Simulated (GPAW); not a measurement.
**A GW run on AlHO2 (Pmn2_1) in GPAW, with inputs changed**

What do changed inputs do to GW on AlHO2 (Pmn2_1)?

Calculated with GPAW 26.7.0; LDA and many-body steps on it, plane waves.

### Step 1. Set-up

Symmetry: Pmn2_1, No. 31, orthorhombic system. Conventional cell: a = 2.832 Å, b = 4.224 Å, c = 4.712 Å, α = 90.00°, β = 90.00°, γ = 90.00°. Nearest to Al lie 6 O at 1.86 to 2.03 Å. H has 1 O at 1.05 Å nearest. O has 1 H at 1.50 Å and 3 Al at 1.86 to 1.88 Å nearest. Nearest to O lie 1 H at 1.05 Å and 3 Al at 1.96 to 2.03 Å. Farther neighbours and most contacts between anions are not listed.

Structure file:

```cif
data_structure
_symmetry_space_group_name_H-M 'Pmn2_1'
_symmetry_Int_Tables_number 31
_cell_length_a 2.8320
_cell_length_b 4.2242
_cell_length_c 4.7125
_cell_angle_alpha 90.000
_cell_angle_beta 90.000
_cell_angle_gamma 90.000
_cell_volume 56.38
loop_
_atom_site_label
_atom_site_type_symbol
_atom_site_symmetry_multiplicity
_atom_site_Wyckoff_symbol
_atom_site_fract_x
_atom_site_fract_y
_atom_site_fract_z
_atom_site_occupancy
Al1 Al 2 a 0.00000 0.72510 0.00000 1
H1 H 2 a 0.00000 0.80020 0.48340 1
O1 O 2 a 0.00000 0.50130 0.65600 1
O2 O 2 a 0.00000 0.00080 0.35300 1
```

The cell and positions come from the Crystallography Open Database and are kept as given unless a step says otherwise.

### Step 2. Base

This step: GPAW 26.7.0; G0W0 on LDA, plane waves, PAW.

Now the one-shot GW correction: screening in the RPA, then the self-energy of the levels asked for.

The input, run.py:

```python
import json
import numpy as np
from gpaw.mpi import world
from gpaw.response.g0w0 import G0W0

gw = G0W0('full.gpw',
    filename='gw',
    kpts=[0],
    bands=(14, 18),
    ecut=39,
    nbands=31,
    integrate_gamma='WS',
    ppa=True)
gw.calculate()
res = {mode: {k: v for k, v in r.items() if k != 'sigma_eskwn'}
       for mode, r in gw.all_results.items()}

if world.rank == 0:
    with open('result.json', 'w') as f:
        json.dump(res, f, default=lambda x: x.tolist())
```

Started as:

```sh
$ mpirun -n 4 gpaw python run.py
```

Numbers of over 12 decimals in the logs are rounded to 6 here.

The log of the run:

```text
Using integrator: PointIntegrator
FrequencyGridDescriptor(from 0.000+0.000j to 0.000+27.211j eV, 2 points)
Nonperiodic BCs:  [False False False]
Using integrator: PointIntegrator
FrequencyGridDescriptor(from 0.000+0.000j to 0.000+27.211j eV, 2 points)
Nonperiodic BCs:  [False False False]
  ___  _ _ _
 |   || | | |
 | | || | | |
 |__ ||_____|
 |___|

BZ k-points: Symmetries present (total): 2

  [... matrices ...]
16 k-points: 4 x 2 x 2 Monkhorst-Pack grid + [1/8,1/4,1/4]
12 k-points in the irreducible part of the Brillouin zone
       k-points in crystal coordinates                weights
   0:     0.00000000    0.00000000    0.00000000          1/16
   1:     0.00000000    0.00000000    0.50000000          1/16
   2:     0.00000000    0.50000000    0.00000000          1/16
   3:     0.00000000    0.50000000    0.50000000          1/16
   4:     0.25000000    0.00000000    0.00000000          2/16
   5:     0.25000000    0.00000000    0.50000000          2/16
   6:     0.25000000    0.50000000    0.00000000          2/16
   7:     0.25000000    0.50000000    0.50000000          2/16
   8:     0.50000000    0.00000000    0.00000000          1/16
   9:     0.50000000    0.00000000    0.50000000          1/16
          ...
  11:     0.50000000    0.50000000    0.50000000          1/16

Distributing spins, k-points and bands (1 x 1 x 4) over 4 processes
Number of blocks: 1

Quasi particle states:
k-points (IBZ indices): [0]
Band range: (14, 18)
  [... matrices ...]
Computational parameters:
Plane wave cut-off: 39 eV
Number of bands: 31
Coulomb cutoff: None
Broadening: 0.1 eV

fxc modes: GW
Kernel: RPA
Using Godby-Needs plasmon-pole approximation:
  Fitting energy: i*E0, E0 = 1.000 Hartree
Summing all q:

Calculating screened Coulomb potential
No Coulomb truncation
FrequencyGridDescriptor(from 0.000+0.000j to 0.000+27.211j eV, 2 points)
Removing empty qpoint cache files...

Calculating chi0 body with:
    Ground state adapter containing:
    Number of spins: 1
    Number of kpoints: 16
    Number of irreducible kpoints: 12
    Number of completely occupied states: 16
    Number of partially occupied states: 16
    Occupied states memory: 2.53125 M / cpu

    Linear response parametrization:
    q_c: [0.0, 0.0, 0.0]
    Number of frequency points: 2
    Planewave cutoff: 39.0
    Number of bands: 31
    Number of planewaves: 35
    Broadening (eta): 1e-06
    comm.size: 4
    kncomm.size: 4
    blockcomm.size: 1

    Memory estimate of potentially large arrays:
        chi0_wGG: 0.037384 M / cpu
Integrating chi0 body.

Symmetries of q_c:
    Direct symmetries (Uq -> q): 2
    Indirect symmetries (TUq -> q): 2
In total 4 allowed symmetries.

  [... matrices ...]
12 groups of equivalent kpoints. 25.0% reduction.

Integral kind: response function
Integrating chi0 head and wings.

Symmetries of q_c:
    Direct symmetries (Uq -> q): 2
    Indirect symmetries (TUq -> q): 2
In total 4 allowed symmetries.

  [... matrices ...]
12 groups of equivalent kpoints. 25.0% reduction.

Integral kind: response function wings

Calculating chi0 body with:
    Ground state adapter containing:
    Number of spins: 1
    Number of kpoints: 16
    Number of irreducible kpoints: 12
    Number of completely occupied states: 16
    Number of partially occupied states: 16
    Occupied states memory: 2.53125 M / cpu

    Linear response parametrization:
[... the further q-points ...]

Results:
f:      Occupation numbers
eps:     KS-eigenvalues [eV]
vxc:     KS vxc [eV]
exx:     Exact exchange [eV]
sigma:   Self-energies [eV]
dsigma:  Self-energy derivatives
Z:       Renormalization factors
qp:      QP-energies [eV]

k-point 0 (0): (0.000, 0.000, 0.000)                GW
band       f     eps     vxc     exx   sigma  dsigma       Z      qp
                                                                   GW
  14   1.000   4.872 -21.768 -26.974   4.284  -0.207   0.828   4.108
  15   1.000   5.078 -21.574 -26.873   4.362  -0.210   0.827   4.304
  16   0.000  11.051 -16.830 -11.248  -2.882  -0.153   0.867  13.392
  17   0.000  14.001 -11.887  -5.901  -2.732  -0.136   0.880  16.864
```

Wall time 7.3 s (4 MPI ranks of Arm Neoverse V1, shared host); peak memory 0.97 GiB; 29 s of CPU time.

Numbers from this step:

```
G0W0 gap on the points computed              : 9.088 eV
least direct G0W0 gap on the computed points : 9.088 eV
Z at the valence top                         : 0.8265
Z at the conduction bottom                   : 0.8670
starting gap on the mesh                     : 5.972 eV
k of the valence top                         : 0, 0, 0
k of the conduction bottom                   : 0, 0, 0
```

The gap on the mesh goes from 5.97 eV to 9.09 eV, a correction of +3.12 eV.

### Step 3. Point outside the list

run.py: that of step 2 with these lines changed.

```diff
@@ -7,6 +7,6 @@
     filename='gw',
-    kpts=[0],
+    kpts=[17],
     bands=(14, 18),
-    ecut=39,
-    nbands=31,
+    ecut=52,
+    nbands=48,
     integrate_gamma='WS',
```

Started as:

```sh
$ mpirun -n 4 gpaw python run.py
```

The log of the run:

```text
Using integrator: PointIntegrator
FrequencyGridDescriptor(from 0.000+0.000j to 0.000+27.211j eV, 2 points)
Nonperiodic BCs:  [False False False]
Using integrator: PointIntegrator
FrequencyGridDescriptor(from 0.000+0.000j to 0.000+27.211j eV, 2 points)
Nonperiodic BCs:  [False False False]
  ___  _ _ _
 |   || | | |
 | | || | | |
 |__ ||_____|
 |___|

--- the script ended with ---
IndexError: index 17 is out of bounds for axis 0 with size 12
```

Run time: 12 s. Hardware: 4 MPI ranks; peak memory 0.55 GiB.

The run stopped with an error after 12 s.

The program's words: IndexError: index 17 is out of bounds for axis 0 with size 12

The fault put into this input: point outside the list.

### Step 4. Side by side

Times are wall times on 4 MPI ranks of Arm Neoverse V1, shared host, good to a factor of about two.

| run | mesh | bands | screening cutoff (eV) | DFT gap (eV) | gap on the mesh (eV) | direct (eV) | time |
| --- | --- | --- | --- | --- | --- | --- | --- |
| base | 4×2×2 | 31 | 39 | 5.972 | 9.088 | 9.088 | 7.3 s |

### Step 5. Results

```json
{
  "base": "9.088 eV",
  "known limits": "not at the basis limit; coarse k mesh"
}
```

Bands and cutoff are finite, so the gap is not at the basis limit. The miss can reach some tenths of an eV and take either sign; the mesh is an error of its own. These stock PAW sets were not made for GW. In the G0W0 run levels were corrected at 1 k point alone, so a gap called «on the mesh» is the least over those, and an edge elsewhere would be missed. The 4×2×2 mesh is coarse for this cell, which bears on the long-range parts of exchange and screening. Mesh or cutoff lie under what a gap needs, so these runs test behaviour and cost; their gaps are not to be quoted.

[Paths, hosts, dates, memory and timing lines, banners, echoed tables and standing remarks are left out of the program output.]

[Logs are printed without paths, hosts, clocks, repeated set-up lines and the standing remarks that a program may print on its own settings, such as how far it seeks lower states.]

[Runs of the session that timed out or met a known fault of the program may be left out.]

[Hosts, paths, dates, database ids (printed as entryN), source tags and the programs' standing remarks are cut or masked in the printed files.]
